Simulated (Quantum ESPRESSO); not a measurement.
# Band extrema and thermoelectric coefficients of MgS

Wanted: the gap, valleys, effective masses and constant-relaxation-time transport of MgS.

Main program and level: Quantum ESPRESSO 7.5; DFT LDA, scalar-relativistic, plane waves, GBRV ultrasoft pseudopotentials.

**1. Starting point**

It takes space group P6_3mc (No. 186, hexagonal). Conventional cell: a = 4.035 Å, b = 4.035 Å, c = 6.432 Å, α = 90.00°, β = 90.00°, γ = 120.00°. Nearest to Mg lie 4 S at 2.45 to 2.47 Å. Nearest to S lie 4 Mg at 2.45 to 2.47 Å. Farther neighbours and most contacts between anions are not listed.

**2. A first look on a coarse mesh**

A cheap first run: it tells metal from semiconductor and sets the mesh and the occupations of what follows.

probe.in

```
 &control
    calculation='scf',
    prefix='x',
    outdir='./tmp',
    pseudo_dir='./pseudo',
    tprnfor=.true.,
    tstress=.true.,
    verbosity='high',
 /
 &system
    ibrav=0,
    nat=4,
    ntyp=2,
    ecutwfc=45.0,
    ecutrho=270.0,
    occupations='smearing',
    smearing='gaussian',
    degauss=0.01,
 /
 &electrons
    conv_thr=1.0d-07,
    mixing_beta=0.7,
    electron_maxstep=100,
 /
ATOMIC_SPECIES
 Mg     24.3050  Mg.upf
 S      32.0600  S.upf
CELL_PARAMETERS angstrom
     4.034621936    0.000000000    0.000000000
    -2.017310968    3.494085092    0.000000000
     0.000000000    0.000000000    6.432294000
ATOMIC_POSITIONS crystal
 Mg     0.666666667   0.333333333   0.495755000
 Mg     0.333333333   0.666666667   0.995755000
 S      0.333333333   0.666666667   0.379244000
 S      0.666666667   0.333333333   0.879244000
K_POINTS automatic
 6 6 4 0 0 0
```

The run is started by

```
$ OMP_NUM_THREADS=1 mpirun -n 4 pw.x -nk 4 -in probe.in > probe.out
```

Output:

```text
Program PWSCF v.7.5

     This program is part of the open-source Quantum ESPRESSO suite
     for quantum simulation of materials; please cite
         "P. Giannozzi et al., J. Phys.:Condens. Matter 21 395502 (2009);
         "P. Giannozzi et al., J. Phys.:Condens. Matter 29 465901 (2017);
         "P. Giannozzi et al., J. Chem. Phys. 152 154105 (2020);
     in publications or presentations arising from this work. More details at

     Message from routine setup:
     using ibrav=0 with symmetry is DISCOURAGED, use correct ibrav instead

     G-vector sticks info
     --------------------
     sticks:   dense  smooth     PW     G-vecs:    dense   smooth      PW
     Sum        1069     721    211                45795    24987    4031

     Using Slab Decomposition

     bravais-lattice index     =            0
     lattice parameter (alat)  =       7.6243  a.u.
     unit-cell volume          =     611.9259 (a.u.)^3
     number of atoms/cell      =            4
     number of atomic types    =            2
     number of electrons       =        32.00
     number of Kohn-Sham states=           20
     kinetic-energy cutoff     =      45.0000  Ry
     charge density cutoff     =     270.0000  Ry
     scf convergence threshold =      1.0E-07
     mixing beta               =       0.7000
     number of iterations used =            8  plain     mixing
     Exchange-correlation=  SLA  PZ   NOGX NOGC
                           (   1   1   0   0   0   0   0)

     celldm(1)=   7.624330  celldm(2)=   0.000000  celldm(3)=   0.000000
     celldm(4)=   0.000000  celldm(5)=   0.000000  celldm(6)=   0.000000

     crystal axes: (cart. coord. in units of alat)
               a(1) = (   1.000000   0.000000   0.000000 )
               a(2) = (  -0.500000   0.866025   0.000000 )
               a(3) = (   0.000000   0.000000   1.594274 )

     reciprocal axes: (cart. coord. in units 2 pi/alat)
               b(1) = (  1.000000  0.577350 -0.000000 )
               b(2) = (  0.000000  1.154701  0.000000 )
               b(3) = (  0.000000 -0.000000  0.627245 )

     PseudoPot. # 1 for Mg read from file:
     ./pseudo/Mg.upf
     Pseudo is Ultrasoft, Zval = 10.0
     Using radial grid of  821 points,  7 beta functions with:
                l(1) =   0
                l(2) =   0
                l(3) =   0
                l(4) =   1
                l(5) =   1
                l(6) =   2
                l(7) =   2
     Q(r) pseudized with  8 coefficients,  rinner =    1.200   1.200   1.200
                                                       1.200   1.200

     PseudoPot. # 2 for S  read from file:
     ./pseudo/S.upf
     Pseudo is Ultrasoft + core correction, Zval =  6.0
     Using radial grid of  907 points,  6 beta functions with:
                l(1) =   0
                l(2) =   0
                l(3) =   1
                l(4) =   1
                l(5) =   2
                l(6) =   2
     Q(r) pseudized with  8 coefficients,  rinner =    1.300   1.300   1.300
                                                       1.300   1.300

     atomic species   valence    mass     pseudopotential
     Mg               10.00    24.30500     Mg( 1.00)
     S                 6.00    32.06000     S ( 1.00)

     12 Sym. Ops. (no inversion) found ( 6 have fractional translation)

                                    s                        frac. trans.

      isym =  1     identity

 cryst.   s( 1) = (     1          0          0      )
                  (     0          1          0      )
                  (     0          0          1      )

 cart.    s( 1) = (  1.0000000  0.0000000  0.0000000 )
                  (  0.0000000  1.0000000  0.0000000 )
                  (  0.0000000  0.0000000  1.0000000 )

      isym =  2     180 deg rotation - cart. axis [0,0,1]

 cryst.   s( 2) = (    -1          0          0      )    f =(  0.0000000 )
                  (     0         -1          0      )       (  0.0000000 )
                  (     0          0          1      )       (  0.5000000 )

 cart.    s( 2) = ( -1.0000000  0.0000000  0.0000000 )    f =(  0.0000000 )
                  (  0.0000000 -1.0000000  0.0000000 )       (  0.0000000 )
                  (  0.0000000  0.0000000  1.0000000 )       (  0.7971371 )

      isym =  3      60 deg rotation - cryst. axis [0,0,1]

 cryst.   s( 3) = (     1          1          0      )    f =( -0.0000000 )
                  (    -1          0          0      )       (  0.0000000 )
                  (     0          0          1      )       (  0.5000000 )

 cart.    s( 3) = (  0.5000000 -0.8660254  0.0000000 )    f =( -0.0000000 )
                  (  0.8660254  0.5000000  0.0000000 )       (  0.0000000 )
                  (  0.0000000  0.0000000  1.0000000 )       (  0.7971371 )

      isym =  4      60 deg rotation - cryst. axis [0,0,-1]

 cryst.   s( 4) = (     0         -1          0      )    f =( -0.0000000 )
                  (     1          1          0      )       (  0.0000000 )
                  (     0          0          1      )       (  0.5000000 )

 cart.    s( 4) = (  0.5000000  0.8660254  0.0000000 )    f =( -0.0000000 )
                  ( -0.8660254  0.5000000  0.0000000 )       (  0.0000000 )
                  (  0.0000000  0.0000000  1.0000000 )       (  0.7971371 )

      isym =  5     120 deg rotation - cryst. axis [0,0,1]

 cryst.   s( 5) = (     0          1          0      )
                  (    -1         -1          0      )
                  (     0          0          1      )

 cart.    s( 5) = ( -0.5000000 -0.8660254  0.0000000 )
                  (  0.8660254 -0.5000000  0.0000000 )
                  (  0.0000000  0.0000000  1.0000000 )

      isym =  6     120 deg rotation - cryst. axis [0,0,-1]

 cryst.   s( 6) = (    -1         -1          0      )
                  (     1          0          0      )
                  (     0          0          1      )

 cart.    s( 6) = ( -0.5000000  0.8660254  0.0000000 )
                  ( -0.8660254 -0.5000000  0.0000000 )
                  (  0.0000000  0.0000000  1.0000000 )

      isym =  7     inv. 180 deg rotation - cart. axis [0,1,0]

 cryst.   s( 7) = (     1          0          0      )    f =( -0.0000000 )
                  (    -1         -1          0      )       (  0.0000000 )
                  (     0          0          1      )       (  0.5000000 )

 cart.    s( 7) = (  1.0000000  0.0000000  0.0000000 )    f =( -0.0000000 )
                  (  0.0000000 -1.0000000  0.0000000 )       (  0.0000000 )
                  (  0.0000000  0.0000000  1.0000000 )       (  0.7971371 )

[...]
k = 0.0000-0.5774 0.0000 (  3110 PWs)   bands (ev):

[...]
occupation numbers
[...]
k = 0.0000-0.5774 0.1568 (  3118 PWs)   bands (ev):

[...]
occupation numbers
[...]
k = 0.0000-0.5774-0.3136 (  3128 PWs)   bands (ev):

[...]
occupation numbers
[...]
k = 0.1667 0.2887 0.0000 (  3104 PWs)   bands (ev):

[...]
occupation numbers
[...]
k = 0.1667 0.2887 0.1568 (  3123 PWs)   bands (ev):

[...]
occupation numbers
[...]
k = 0.1667 0.2887-0.3136 (  3112 PWs)   bands (ev):

[...]
occupation numbers
[...]
k = 0.1667 0.4811 0.0000 (  3120 PWs)   bands (ev):

[...]
occupation numbers
[...]
k = 0.1667 0.4811 0.1568 (  3127 PWs)   bands (ev):

[...]
occupation numbers
[...]
k = 0.1667 0.4811-0.3136 (  3128 PWs)   bands (ev):

[...]
7.9426   7.9426   9.4580   9.4580

     occupation numbers
[...]
0.0000   0.0000   0.0000   0.0000

          k = 0.3333 0.5774 0.0000 (  3120 PWs)   bands (ev):

[...]
7.5485   9.7254  10.0559  10.0559

     occupation numbers
[...]
0.0000   0.0000   0.0000   0.0000

          k = 0.3333 0.5774 0.1568 (  3120 PWs)   bands (ev):

   -70.2706 -70.2706 -37.7103 -37.7103 -37.7076 -37.7076 -37.7076 -37.7071
    -7.5869  -7.5869   0.2619   0.2619   0.5236   1.3218   2.0234   2.0234
     8.0486   9.1179   9.1179   9.6612

     occupation numbers
     1.0000   1.0000   1.0000   1.0000   1.0000   1.0000   1.0000   1.0000
     1.0000   1.0000   1.0000   1.0000   1.0000   1.0000   1.0000   1.0000
     0.0000   0.0000   0.0000   0.0000

          k = 0.3333 0.5774-0.3136 (  3108 PWs)   bands (ev):

   -70.2706 -70.2706 -37.7104 -37.7104 -37.7075 -37.7075 -37.7073 -37.7073
    -7.5832  -7.5832   0.0603   0.0603   0.8824   0.8824   2.3992   2.3992
     8.4946   8.4946   9.0989   9.0989

     occupation numbers
     1.0000   1.0000   1.0000   1.0000   1.0000   1.0000   1.0000   1.0000
     1.0000   1.0000   1.0000   1.0000   1.0000   1.0000   1.0000   1.0000
     0.0000   0.0000   0.0000   0.0000

     the Fermi energy is     3.9049 ev

!    total energy              =    -298.72725271 Ry
     estimated scf accuracy    <       0.00000007 Ry
     smearing contrib. (-TS)   =      -0.00000000 Ry
     internal energy E=F+TS    =    -298.72725271 Ry

     The total energy is F=E-TS. E is the sum of the following terms:
     one-electron contribution =    -229.89420610 Ry
     hartree contribution      =     115.36778092 Ry
     xc contribution           =     -49.82777659 Ry
     ewald contribution        =    -134.37305094 Ry

     convergence has been achieved in   6 iterations

     Forces acting on atoms (cartesian axes, Ry/au):

     atom    1 type  1   force =    -0.00000000   -0.00000000    0.00199330
     atom    2 type  1   force =     0.00000000   -0.00000000    0.00199330
     atom    3 type  2   force =     0.00000000    0.00000000   -0.00199330
     atom    4 type  2   force =     0.00000000   -0.00000000   -0.00199330
     The non-local contrib.  to forces
     atom    1 type  1   force =     0.00000000   -0.00000000   -0.01757619
     atom    2 type  1   force =     0.00000000    0.00000000   -0.01757619
     atom    3 type  2   force =     0.00000000   -0.00000000   -0.00088656
     atom    4 type  2   force =    -0.00000000    0.00000000   -0.00088656
     The ionic contribution  to forces
     atom    1 type  1   force =    -0.00000002    0.00000001   -0.01976888
     atom    2 type  1   force =     0.00000002   -0.00000001   -0.01976888
     atom    3 type  2   force =     0.00000002   -0.00000001    0.01976888
     atom    4 type  2   force =    -0.00000002    0.00000001    0.01976888
     The local contribution  to forces
     atom    1 type  1   force =    -0.00000040    0.00000023    0.03938862
     atom    2 type  1   force =     0.00000121   -0.00000070    0.03938861
     atom    3 type  2   force =     0.00000002   -0.00000001   -0.02095614
     atom    4 type  2   force =    -0.00000001    0.00000000   -0.02095617
     The core correction contribution to forces
[...]
The Hubbard contrib.    to forces
     atom    1 type  1   force =     0.00000000    0.00000000    0.00000000
     atom    2 type  1   force =     0.00000000    0.00000000    0.00000000
     atom    3 type  2   force =     0.00000000    0.00000000    0.00000000
     atom    4 type  2   force =     0.00000000    0.00000000    0.00000000
     The SCF correction term to forces
     atom    1 type  1   force =     0.00000000   -0.00000000   -0.00005903
     atom    2 type  1   force =    -0.00000000    0.00000000   -0.00005903
     atom    3 type  2   force =    -0.00000000    0.00000000    0.00008713
     atom    4 type  2   force =     0.00000000   -0.00000000    0.00008713

     Total force =     0.003987     Total SCF correction =     0.000149

     Computing stress (Cartesian axis) and pressure

          total   stress  (Ry/bohr**3)                   (kbar)     P=      -21.75
  -0.00014324   0.00000000   0.00000000          -21.07        0.00        0.00
  -0.00000000  -0.00014324   0.00000000           -0.00      -21.07        0.00
   0.00000000   0.00000000  -0.00015710            0.00        0.00      -23.11

     kinetic stress (kbar)   7597.15     -0.00      0.00
                               -0.00   7597.15      0.00
                                0.00      0.00   7612.01

     local   stress (kbar)  -6686.89     -0.00      0.00
                               -0.00  -6686.89     -0.00
                                0.00     -0.00  -7227.84

     nonloc. stress (kbar)   4131.59     -0.00      0.00
                               -0.00   4131.59      0.00
                                0.00      0.00   4123.75

     hartree stress (kbar)   9149.01      0.00     -0.00
                                0.00   9149.01     -0.00
                               -0.00     -0.00   9436.03

     exc-cor stress (kbar)  -1436.17      0.00      0.00
                                0.00  -1436.17      0.00
                                0.00      0.00  -1436.17

     corecor stress (kbar)  -1926.56      0.00      0.00
                                0.00  -1926.56     -0.00
                                0.00     -0.00  -1926.44

     ewald   stress (kbar) -10849.20      0.00     -0.00
                                0.00 -10849.20     -0.00
                               -0.00     -0.00 -10604.46

     hubbard stress (kbar)      0.00      0.00      0.00
                                0.00      0.00      0.00
                                0.00      0.00      0.00

     DFT-D   stress (kbar)      0.00      0.00      0.00
[...]
XDM     stress (kbar)      0.00      0.00      0.00
[...]
dft-nl  stress (kbar)      0.00      0.00      0.00
                                0.00      0.00      0.00
                                0.00      0.00      0.00

     TS-vdW  stress (kbar)      0.00      0.00      0.00
                                0.00      0.00      0.00
                                0.00      0.00      0.00

     MDB     stress (kbar)      0.00      0.00      0.00
                                0.00      0.00      0.00
                                0.00      0.00      0.00

     3D-RISM stress (kbar)      0.00      0.00      0.00
                                0.00      0.00      0.00
                                0.00      0.00      0.00

     Writing all to output data dir ./tmp/x.save/ :
     XML data file, charge density, pseudopotentials, collected wavefunctions

   JOB DONE.
```

It took 8.1 s on 4 MPI ranks of Arm Neoverse V1, shared host; peak memory 0.14 GiB; 32 s of CPU time.

This step gave:

```
free energy                  : -4064.3913 eV
energy per atom              : -1016.0978 eV
volume per atom              : 22.67 Å³
pressure                     : -2.175 GPa
gap on the ground-state mesh : 3.148 eV
```

Force by atom:

```
atom  x (eV/Å)  y (eV/Å)  z (eV/Å)    size
 Mg1    0.0000    0.0000    0.0512  0.0512
 Mg2    0.0000    0.0000    0.0512  0.0512
  S3    0.0000    0.0000   -0.0512  0.0512
  S4    0.0000    0.0000   -0.0512  0.0512
```

The cell starts stretched (-2.2 GPa), and the mesh shows a gap of 3.15 eV.

[end of part 1 of 7]

[Launcher and loader lines and one remark on files are left out of these logs.]

[Logs are printed without paths, hosts, clocks, repeated set-up lines and the standing remarks that a program may print on its own settings, such as how far it seeks lower states.]

[Hosts, paths, dates, database ids (printed as entryN), source tags and the programs' standing remarks are cut or masked in the printed files.]
